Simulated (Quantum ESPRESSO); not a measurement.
# Monolayer ZrBrN: surface electronic structure, part 5 of 7

Aim: the bands that angle-resolved photoemission would see on monolayer ZrBrN, and the vacuum level.

Quantum ESPRESSO 7.5; DFT, PBEsol, plane waves, ultrasoft GBRV pseudopotentials, scalar-relativistic.

So far. Step 2 (The crystal that the slab is cut from): At this level the gap is 1.54 eV on the k-mesh of the self-consistent run, which can miss the band edges.

### 6. Projected DOS and spectra (continued)

Sums over each group's atoms; left-over states aren't shared out by site. Site centres, by row:

```tsv
group	element	shell	occupied states	centre of occupied part (eV)	centre up to the window's top (eV)
layer 1	Br	4s	1.742	-13.61	-12.81
layer 1	Br	4p	5.17	-2.274	-1.794
layer 2	Zr	5s	0.3899	-8.676	-5.356
layer 2	Zr	4p	5.702	-26.29	-26.29
layer 2	Zr	5p	1.052	-9.369	-6.055
layer 2	Zr	4d	2.517	-4.714	0.9609
layer 3	N	2s	1.361	-12.79	-12.14
layer 3	N	2p	4.008	-3.18	-2.187
inner group	N	2s	1.361	-12.79	-12.14
inner group	N	2p	4.008	-3.18	-2.187
inner group	Zr	5s	0.3899	-8.676	-5.356
inner group	Zr	4p	5.702	-26.29	-26.29
inner group	Zr	5p	1.052	-9.369	-6.055
inner group	Zr	4d	2.517	-4.714	0.9609
other layers	Br	4s	1.742	-13.61	-12.81
other layers	Br	4p	5.17	-2.274	-1.794
```

Recipe: projected DOS times atomic cross section and asymmetry factor (linear light, 0° from the polarisation), occupied states only, a Lorentzian width of 0.1 eV growing by 0.05 eV per eV of binding energy, and a resolution of 0.6 eV. Each atom is damped by exp[−depth/(λ cos θ)], θ = 30° from the normal, λ from the universal curve. Curves are cut 10 eV under the photon energy, above any shell that the free atom's threshold puts out of reach, or at the lower edge of the window: 11.2 eV at 21.2 eV, 28.6 eV at 150 eV, 28.6 eV at 1486.7 eV and 28.6 eV at 9251.7 eV. Matrix elements of the solid and inelastic losses aren't modelled, nor non-dipole terms, which matter above 3 keV.

Share of each shell in the spectrum's area (%), by photon energy:

```tsv
shell	21.2 eV	150 eV	1486.7 eV	9251.7 eV
Br 4s	0.0	12.2	11.4	30.0
Br 4p	52.3	13.1	20.7	13.6
Zr 4p	0.0	21.4	57.3	51.8
Zr 4d	19.7	7.7	5.4	0.7
N 2s	0.0	21.6	4.0	2.1
N 2p	27.9	23.2	0.3	0.0
```

### 7. Bands by layer

The bands are solved at chosen points on the fixed potential, and their plane-wave coefficients give each state's share by layer.

The input, bands.in:

```
&control
  calculation = 'bands'
  prefix = 'pes'
  outdir = './tmp'
  pseudo_dir = './pp'
  verbosity = 'high'
/
&system
  ibrav = 0
  nat = 6
  ntyp = 3
  ecutwfc = 40.0
  ecutrho = 200.0
  occupations = 'smearing'
  nbnd = 33
  smearing = 'fd'
  degauss = 0.00147
/
&electrons
  conv_thr = 3.6e-08
  mixing_beta = 0.3
  electron_maxstep = 120
  mixing_mode = 'local-TF'
  diago_full_acc = .true.
/
ATOMIC_SPECIES
Br 79.9040 br_pbesol_v1.4.uspp.F.UPF
Zr 91.2240 zr_pbesol_v1.uspp.F.UPF
N 14.0070 n_pbesol_v1.2.uspp.F.UPF
CELL_PARAMETERS angstrom
 3.565302880 0.000000000 0.000000000
 0.000000000 4.073706790 0.000000000
 0.000000000 0.000000000 21.090700000
ATOMIC_POSITIONS crystal
Br 0.500000000 0.500000000 0.640075020
Zr 0.000000000 0.500000000 0.541794220
N 0.000000000 0.000000000 0.513503130
N 0.500000000 0.500000000 0.486496870
Zr 0.500000000 0.000000000 0.458205780
Br 0.000000000 0.000000000 0.359924980
K_POINTS crystal
48
 0.50000000 0.00000000 0.00000000 1
 0.45833333 0.00000000 0.00000000 1
 0.41666667 0.00000000 0.00000000 1
 0.37500000 0.00000000 0.00000000 1
 0.33333333 0.00000000 0.00000000 1
 0.29166667 0.00000000 0.00000000 1
 ! [... 40 more points ...]
 0.50000000 0.08333333 0.00000000 1
 0.50000000 0.04166667 0.00000000 1
```

The run is started by

```console
OMP_NUM_THREADS=1 mpirun -n 4 pw.x -nk 4 -in bands.in > bands.out
```

The log of the run:

```text
[banner, memory and clock lines left out]
Program PWSCF v.7.5 starts

          URL

     Atomic positions and unit cell read from directory:
     ./tmp/pes.save/

     Message from routine setup:
     using ibrav=0 with symmetry is DISCOURAGED, use correct ibrav instead

     G-vector sticks info

     bravais-lattice index     =            0
     lattice parameter (alat)  =       6.7374  a.u.
     unit-cell volume          =    2067.1586 (a.u.)^3
     number of atoms/cell      =            6
     number of atomic types    =            3
     number of electrons       =        48.00
     number of Kohn-Sham states=           33
     kinetic-energy cutoff     =      40.0000  Ry
     charge density cutoff     =     200.0000  Ry
     Exchange-correlation= SLA  PW   PSX  PSC
                           (   1   4  10   8   0   0   0)

     celldm(1)=   6.737446  celldm(2)=   0.000000  celldm(3)=   0.000000
     celldm(4)=   0.000000  celldm(5)=   0.000000  celldm(6)=   0.000000

     crystal axes: (cart. coord. in units of alat)
               a(1) = (   1.000000   0.000000   0.000000 )
               a(2) = (   0.000000   1.142598   0.000000 )
               a(3) = (   0.000000   0.000000   5.915542 )

     reciprocal axes: (cart. coord. in units 2 pi/alat)
               b(1) = (  1.000000  0.000000  0.000000 )
               b(2) = (  0.000000  0.875199  0.000000 )
               b(3) = (  0.000000  0.000000  0.169046 )

     PseudoPot. # 1 for Br read from file:
     ./pp/br_pbesol_v1.4.uspp.F.UPF
     Pseudo is Ultrasoft + core correction, Zval =  7.0
     Generated by new atomic code, or converted to UPF format
     Using radial grid of  879 points,  6 beta functions with:
                l(1) =   0
                l(2) =   0
                l(3) =   1
                l(4) =   1
                l(5) =   2
                l(6) =   2
     Q(r) pseudized with  8 coefficients,  rinner =    1.200   1.200   1.200
                                                       1.200   1.200

     PseudoPot. # 2 for Zr read from file:
     ./pp/zr_pbesol_v1.uspp.F.UPF
     Pseudo is Ultrasoft + core correction, Zval = 12.0
     Generated by new atomic code, or converted to UPF format
     Using radial grid of  887 points,  6 beta functions with:
                l(1) =   0
                l(2) =   0
                l(3) =   1
                l(4) =   1
                l(5) =   2
                l(6) =   2
     Q(r) pseudized with  6 coefficients,  rinner =    1.200   1.200   1.200
                                                       1.200   1.200

     PseudoPot. # 3 for N  read from file:
     ./pp/n_pbesol_v1.2.uspp.F.UPF
     Pseudo is Ultrasoft + core correction, Zval =  5.0
     Generated by new atomic code, or converted to UPF format
     Using radial grid of  729 points,  4 beta functions with:
                l(1) =   0
                l(2) =   0
                l(3) =   1
                l(4) =   1
     Q(r) pseudized with  8 coefficients,  rinner =    0.900   0.900   0.900

     atomic species   valence    mass     pseudopotential
     Br                7.00    79.90400     Br( 1.00)
     Zr               12.00    91.22400     Zr( 1.00)
     N                 5.00    14.00700     N ( 1.00)

      8 Sym. Ops., with inversion, found ( 4 have fractional translation)

                                    s                        frac. trans.

      isym =  1     identity

 cryst.   s( 1) = (     1          0          0      )
                  (     0          1          0      )
                  (     0          0          1      )

 cart.    s( 1) = (  1.0000000  0.0000000  0.0000000 )
                  (  0.0000000  1.0000000  0.0000000 )
                  (  0.0000000  0.0000000  1.0000000 )

      isym =  2     180 deg rotation - cart. axis [0,0,1]

 cryst.   s( 2) = (    -1          0          0      )
                  (     0         -1          0      )
                  (     0          0          1      )

 cart.    s( 2) = ( -1.0000000  0.0000000  0.0000000 )
                  (  0.0000000 -1.0000000  0.0000000 )
                  (  0.0000000  0.0000000  1.0000000 )

      isym =  3     180 deg rotation - cart. axis [0,1,0]

 cryst.   s( 3) = (    -1          0          0      )    f =(  0.5000000 )
                  (     0          1          0      )       (  0.5000000 )
                  (     0          0         -1      )       (  0.0000000 )

 cart.    s( 3) = ( -1.0000000  0.0000000  0.0000000 )    f =(  0.5000000 )
                  (  0.0000000  1.0000000  0.0000000 )       (  0.5712988 )
                  (  0.0000000  0.0000000 -1.0000000 )       (  0.0000000 )

      isym =  4     180 deg rotation - cart. axis [1,0,0]

 cryst.   s( 4) = (     1          0          0      )    f =(  0.5000000 )
                  (     0         -1          0      )       (  0.5000000 )
                  (     0          0         -1      )       (  0.0000000 )

 cart.    s( 4) = (  1.0000000  0.0000000  0.0000000 )    f =(  0.5000000 )
                  (  0.0000000 -1.0000000  0.0000000 )       (  0.5712988 )
                  (  0.0000000  0.0000000 -1.0000000 )       (  0.0000000 )

      isym =  5     inversion

 cryst.   s( 5) = (    -1          0          0      )    f =(  0.5000000 )
                  (     0         -1          0      )       (  0.5000000 )
                  (     0          0         -1      )       (  0.0000000 )

 cart.    s( 5) = ( -1.0000000  0.0000000  0.0000000 )    f =(  0.5000000 )
                  (  0.0000000 -1.0000000  0.0000000 )       (  0.5712988 )
                  (  0.0000000  0.0000000 -1.0000000 )       (  0.0000000 )

      isym =  6     inv. 180 deg rotation - cart. axis [0,0,1]

 cryst.   s( 6) = (     1          0          0      )    f =(  0.5000000 )
                  (     0          1          0      )       (  0.5000000 )
                  (     0          0         -1      )       (  0.0000000 )

 cart.    s( 6) = (  1.0000000  0.0000000  0.0000000 )    f =(  0.5000000 )
                  (  0.0000000  1.0000000  0.0000000 )       (  0.5712988 )
                  (  0.0000000  0.0000000 -1.0000000 )       (  0.0000000 )

      isym =  7     inv. 180 deg rotation - cart. axis [0,1,0]

 cryst.   s( 7) = (     1          0          0      )
                  (     0         -1          0      )
                  (     0          0          1      )

 cart.    s( 7) = (  1.0000000  0.0000000  0.0000000 )
                  (  0.0000000 -1.0000000  0.0000000 )
                  (  0.0000000  0.0000000  1.0000000 )

      isym =  8     inv. 180 deg rotation - cart. axis [1,0,0]

 cryst.   s( 8) = (    -1          0          0      )
[...]
k(    1) = (   0.5000000   0.0000000   0.0000000), wk =   0.0416667
        k(    2) = (   0.4583333   0.0000000   0.0000000), wk =   0.0416667
        k(    3) = (   0.4166667   0.0000000   0.0000000), wk =   0.0416667
        k(    4) = (   0.3750000   0.0000000   0.0000000), wk =   0.0416667
        k(    5) = (   0.3333333   0.0000000   0.0000000), wk =   0.0416667
        k(    6) = (   0.2916667   0.0000000   0.0000000), wk =   0.0416667
        k(    7) = (   0.2500000   0.0000000   0.0000000), wk =   0.0416667
        k(    8) = (   0.2083333   0.0000000   0.0000000), wk =   0.0416667
        k(    9) = (   0.1666667   0.0000000   0.0000000), wk =   0.0416667
        k(   10) = (   0.1250000   0.0000000   0.0000000), wk =   0.0416667
        k(   11) = (   0.0833333   0.0000000   0.0000000), wk =   0.0416667
        k(   12) = (   0.0416667   0.0000000   0.0000000), wk =   0.0416667
        k(   13) = (   0.0000000   0.0000000   0.0000000), wk =   0.0416667
        k(   14) = (   0.0000000   0.0364666   0.0000000), wk =   0.0416667
        k(   15) = (   0.0000000   0.0729332   0.0000000), wk =   0.0416667
        k(   16) = (   0.0000000   0.1093998   0.0000000), wk =   0.0416667
[...]
cryst. coord.
[...]
k(   41) = (   0.5000000   0.3333333   0.0000000), wk =   0.0416667
        k(   42) = (   0.5000000   0.2916667   0.0000000), wk =   0.0416667
        k(   43) = (   0.5000000   0.2500000   0.0000000), wk =   0.0416667
        k(   44) = (   0.5000000   0.2083333   0.0000000), wk =   0.0416667
        k(   45) = (   0.5000000   0.1666667   0.0000000), wk =   0.0416667
        k(   46) = (   0.5000000   0.1250000   0.0000000), wk =   0.0416667
        k(   47) = (   0.5000000   0.0833333   0.0000000), wk =   0.0416667
        k(   48) = (   0.5000000   0.0416667   0.0000000), wk =   0.0416667

     Dense  grid:    98667 G-vectors     FFT dimensions: (  32,  36, 180)

     Smooth grid:    70757 G-vectors     FFT dimensions: (  30,  32, 162)

     Dynamical RAM for                 wfc:       4.45 MB

     Dynamical RAM for     wfc (w. buffer):       4.45 MB

     Dynamical RAM for           str. fact:       4.52 MB

     Dynamical RAM for           local pot:       0.00 MB

     Dynamical RAM for          nlocal pot:      11.86 MB

     Dynamical RAM for                qrad:       3.41 MB

     Dynamical RAM for          rho,v,vnew:       9.26 MB

     Dynamical RAM for           G-vectors:       6.19 MB

     Dynamical RAM for          h,s,v(r/c):       0.20 MB

     Dynamical RAM for          <psi|beta>:       0.04 MB

     Dynamical RAM for                 psi:       8.89 MB

     Dynamical RAM for                hpsi:       8.89 MB

     Dynamical RAM for                spsi:       8.89 MB

     Dynamical RAM for      wfcinit/wfcrot:       8.92 MB

     Dynamical RAM for           addusdens:      71.89 MB

     The potential is recalculated from file :
     ./tmp/pes.save/charge-density

     negative rho (up, down):  1.279E-01 0.000E+00
     Starting wfcs are   42 randomized atomic wfcs

     Band Structure Calculation
     Davidson diagonalization with overlap

     Computing kpt #:     1  of    12 on this pool

     Computing kpt #:     2  of    12 on this pool

     Computing kpt #:     3  of    12 on this pool

     Computing kpt #:     4  of    12 on this pool
     c_bands:  1 eigenvalues not converged

     Computing kpt #:     5  of    12 on this pool

     Computing kpt #:     6  of    12 on this pool

     Computing kpt #:     7  of    12 on this pool

     Computing kpt #:     8  of    12 on this pool

     Computing kpt #:     9  of    12 on this pool

     Computing kpt #:    10  of    12 on this pool

     Computing kpt #:    11  of    12 on this pool

     Computing kpt #:    12  of    12 on this pool

     ethr =  7.50E-11,  avg # of iterations = 75.6

     End of band structure calculation

          k = 0.5000 0.0000 0.0000 (  8838 PWs)   bands (ev):

   -49.0788 -49.0788 -27.6243 -27.6243 -27.2235 -27.2235 -27.1259 -27.1259
   -14.8898 -14.8898 -13.8053 -13.8053  -4.8800  -4.8800  -4.0097  -4.0097
    -4.0045  -4.0045  -3.5077  -3.5077  -2.0695  -2.0695  -1.9751  -1.9751
     2.4955   2.4955   2.7476   2.7476   3.6059   3.6059   4.5257   4.5257
     5.8017

          k = 0.4583 0.0000 0.0000 (  8846 PWs)   bands (ev):

   -49.0861 -49.0720 -27.6207 -27.6194 -27.2505 -27.1971 -27.1307 -27.1208
   -14.8981 -14.8886 -13.8458 -13.7791  -4.8530  -4.8397  -4.1272  -4.0665
    -4.0013  -3.8730  -3.6419  -3.3759  -2.1700  -2.0189  -1.9843  -1.9415
     2.3814   2.6408   2.6604   2.8238   3.5444   3.6869   4.3416   4.7118
     5.7738

          k = 0.4167 0.0000 0.0000 (  8862 PWs)   bands (ev):

   -49.0939 -49.0659 -27.6099 -27.6054 -27.2777 -27.1719 -27.1342 -27.1165
   -14.9122 -14.8962 -13.8975 -13.7681  -4.7599  -4.7380  -4.2268  -4.1555
    -4.0627  -3.7879  -3.7172  -3.2589  -2.2576  -2.0707  -1.9331  -1.9184
     2.3129   2.5582   2.7811   2.8918   3.5037   3.7840   4.2299   4.8341
     5.8652

          k = 0.3750 0.0000 0.0000 (  8836 PWs)   bands (ev):

   -49.1019 -49.0605 -27.5940 -27.5827 -27.3046 -27.1482 -27.1346 -27.1136
   -14.9318 -14.9154 -13.9549 -13.7710  -4.6130  -4.5992  -4.3102  -4.2273
    -4.1517  -3.9727  -3.5436  -3.1727  -2.3170  -2.1272  -1.9176  -1.9034
     2.2947   2.4372   2.8638   2.9544   3.4825   3.8926   4.2466   4.8595
     5.9541

          k = 0.3333 0.0000 0.0000 (  8840 PWs)   bands (ev):

[...]
5.6192

          k = 0.2917 0.0000 0.0000 (  8826 PWs)   bands (ev):

[...]
5.2864

          k = 0.2500 0.0000 0.0000 (  8818 PWs)   bands (ev):

[...]
5.0092

          k = 0.2083 0.0000 0.0000 (  8815 PWs)   bands (ev):

[...]
4.9545

          k = 0.1667 0.0000 0.0000 (  8817 PWs)   bands (ev):

[...]
5.0439

          k = 0.1250 0.0000 0.0000 (  8833 PWs)   bands (ev):

[...]
5.1286

          k = 0.0833 0.0000 0.0000 (  8831 PWs)   bands (ev):

[...]
5.1120

          k = 0.0417 0.0000 0.0000 (  8841 PWs)   bands (ev):

[...]
5.0683

          k = 0.0000 0.0000 0.0000 (  8843 PWs)   bands (ev):

[...]
5.0511

          k = 0.0000 0.0365 0.0000 (  8835 PWs)   bands (ev):

[...]
5.0689

          k = 0.0000 0.0729 0.0000 (  8851 PWs)   bands (ev):

[...]
5.1223

          k = 0.0000 0.1094 0.0000 (  8845 PWs)   bands (ev):

[...]
5.2117

[...]
k = 0.5000 0.2917 0.0000 (  8846 PWs)   bands (ev):

[...]
6.0850

          k = 0.5000 0.2553 0.0000 (  8846 PWs)   bands (ev):

[...]
6.0590

          k = 0.5000 0.2188 0.0000 (  8828 PWs)   bands (ev):

[...]
6.0427

          k = 0.5000 0.1823 0.0000 (  8818 PWs)   bands (ev):

[...]
6.0205

          k = 0.5000 0.1459 0.0000 (  8834 PWs)   bands (ev):

[...]
5.9829

          k = 0.5000 0.1094 0.0000 (  8854 PWs)   bands (ev):

[...]
5.9301

          k = 0.5000 0.0729 0.0000 (  8834 PWs)   bands (ev):

   -49.0786 -49.0786 -27.6304 -27.6304 -27.2363 -27.2363 -27.1148 -27.1148
   -14.8832 -14.8832 -13.7537 -13.7537  -4.9019  -4.9019  -4.1361  -4.1361
    -3.9966  -3.9966  -3.5027  -3.5027  -2.0461  -2.0461  -1.9298  -1.9298
     2.4937   2.4937   2.8072   2.8072   3.3270   3.3270   4.5408   4.5408
     5.8709

          k = 0.5000 0.0365 0.0000 (  8854 PWs)   bands (ev):

   -49.0787 -49.0787 -27.6258 -27.6258 -27.2272 -27.2272 -27.1227 -27.1227
   -14.8882 -14.8882 -13.7922 -13.7922  -4.8849  -4.8849  -4.0451  -4.0451
    -4.0026  -4.0026  -3.5062  -3.5062  -2.0351  -2.0351  -1.9890  -1.9890
     2.4950   2.4950   2.7633   2.7633   3.5289   3.5289   4.5309   4.5309
     5.8215

     XML data file, pseudopotentials, collected wavefunctions

                                        0.00s GPU  (     940 calls)
```

Wall time 57 s (4 MPI ranks of AMD EPYC 9R14 (Zen 4), shared host); 3.8 min of CPU time.

A(k,E), total over k along the path and E. Zero: valence-band maximum.

Ten even steps from '0' (0.06 eV⁻¹) to '9' (5.22 eV⁻¹), each cell a mean:
```
433566544321000000112454443344
444333444432111124444444421123
344444444333456642111111244553
765444322343444444433323347987
223321233346643344455777664222
000012100121112221222111110000
000001222100000000000000000000
000000010000000000000000000000
000000000000000000000000000000
000000111100000000000000000000
111112333321000000000000012111
766554434456544421111112444677
344567766544555576577776544333
223567666665422237644665432222
764443222345665543678888876667
889732222234567667887544566888
455676666655668996311223334554
110112222222232123443222344221
000000111111100000012333210000
000000000000000000000000000000
000000000000000000000000000000
000000000000000000000000000000
```
Columns: k along the path (Å⁻¹) from 0 to 3.30 (not evenly spaced); rows upwards: E (eV) from -6.80 to 5.62.

A(k,E), top over k along the path and E. Zero: valence-band maximum.

Values in eV⁻¹, 12 rows by 16 columns, each cell a mean:
```
0.56 0.59 0.83 0.82 0.71 0.52 0.18 0.09 0.10 0.27 0.33 0.52 0.56 0.42 0.37 0.52
0.56 0.53 0.58 0.49 0.46 0.44 0.44 0.58 0.59 0.33 0.19 0.15 0.16 0.32 0.59 0.63
0.29 0.30 0.24 0.37 0.44 0.51 0.62 0.49 0.47 0.58 0.56 0.56 0.55 0.51 0.35 0.29
0.04 0.04 0.07 0.11 0.12 0.10 0.07 0.09 0.09 0.08 0.08 0.06 0.06 0.06 0.04 0.04
0.04 0.04 0.04 0.06 0.06 0.05 0.05 0.05 0.04 0.04 0.03 0.03 0.03 0.03 0.04 0.04
0.13 0.13 0.15 0.24 0.30 0.20 0.15 0.14 0.11 0.07 0.06 0.05 0.06 0.08 0.10 0.13
0.85 0.93 0.94 1.11 1.07 0.97 0.96 1.02 1.01 0.63 0.54 0.46 0.44 0.60 0.77 0.83
0.58 0.53 1.12 1.07 1.05 1.17 1.07 0.79 0.85 1.27 0.94 1.19 1.24 0.94 0.70 0.65
0.92 1.19 0.54 0.34 0.34 0.40 0.55 0.75 0.73 0.80 1.19 0.97 0.88 0.91 0.84 0.82
0.47 0.20 0.28 0.27 0.25 0.24 0.27 0.30 0.31 0.26 0.20 0.22 0.25 0.34 0.46 0.52
0.05 0.04 0.04 0.05 0.06 0.06 0.05 0.04 0.04 0.04 0.05 0.08 0.08 0.06 0.05 0.05
0.02 0.02 0.02 0.02 0.02 0.02 0.02 0.02 0.02 0.02 0.02 0.02 0.02 0.02 0.02 0.02
```
Columns: k along the path (Å⁻¹) from 0 to 3.30 (not evenly spaced); rows upwards: E (eV) from -6.80 to 5.62.

A(k,E), middle over k along the path and E. Zero: valence-band maximum.

Values in eV⁻¹, 12 rows by 16 columns, each cell a mean:
```
0.94 0.94 0.85 0.78 0.69 0.55 0.31 0.24 0.29 0.77 1.07 1.48 1.52 1.01 0.71 0.86
1.71 1.48 1.43 1.09 1.00 1.00 1.13 1.64 1.61 0.82 0.55 0.50 0.57 1.22 1.92 1.85
1.01 1.08 0.85 0.69 0.76 1.20 1.51 1.03 0.98 1.26 1.53 1.77 1.81 1.74 1.32 1.03
0.11 0.12 0.31 0.67 0.68 0.43 0.15 0.17 0.17 0.17 0.21 0.18 0.17 0.17 0.13 0.11
0.08 0.07 0.08 0.16 0.20 0.11 0.07 0.06 0.06 0.06 0.07 0.07 0.08 0.10 0.10 0.08
0.20 0.19 0.29 0.75 0.88 0.65 0.15 0.09 0.08 0.08 0.10 0.11 0.14 0.48 0.57 0.23
1.39 1.19 1.12 0.64 0.45 0.66 0.88 0.60 0.59 0.66 0.92 1.05 1.30 1.25 1.18 1.42
0.85 1.13 0.98 0.85 0.86 0.83 0.78 0.56 0.55 0.86 1.12 1.65 1.38 0.74 0.61 0.73
2.12 1.98 1.54 1.38 1.39 1.51 1.83 2.50 2.50 1.82 1.39 0.76 0.79 1.33 1.88 2.14
0.42 0.42 0.87 1.05 1.04 1.02 1.12 1.11 1.14 1.39 1.30 1.00 1.02 1.18 0.82 0.46
0.06 0.07 0.09 0.15 0.18 0.22 0.19 0.12 0.11 0.14 0.26 0.52 0.47 0.20 0.09 0.07
0.03 0.03 0.04 0.04 0.04 0.04 0.05 0.04 0.04 0.04 0.05 0.06 0.06 0.05 0.04 0.03
```
Columns: k along the path (Å⁻¹) from 0 to 3.30 (not evenly spaced); rows upwards: E (eV) from -6.80 to 5.62.

(Continued in part 6 of 7.)

[Logs are printed without paths, hosts, clocks, repeated set-up lines and the standing remarks that a program may print on its own settings, such as how far it seeks lower states.]

[Hosts, paths, dates, database ids (printed as entryN), source tags and the programs' standing remarks are cut or masked in the printed files.]

[Maps of the electrostatic potential energy from the unnamed code leave out the sawtooth potential of an applied field or a dipole correction, so their vacuum need not be flat; work functions include it.]
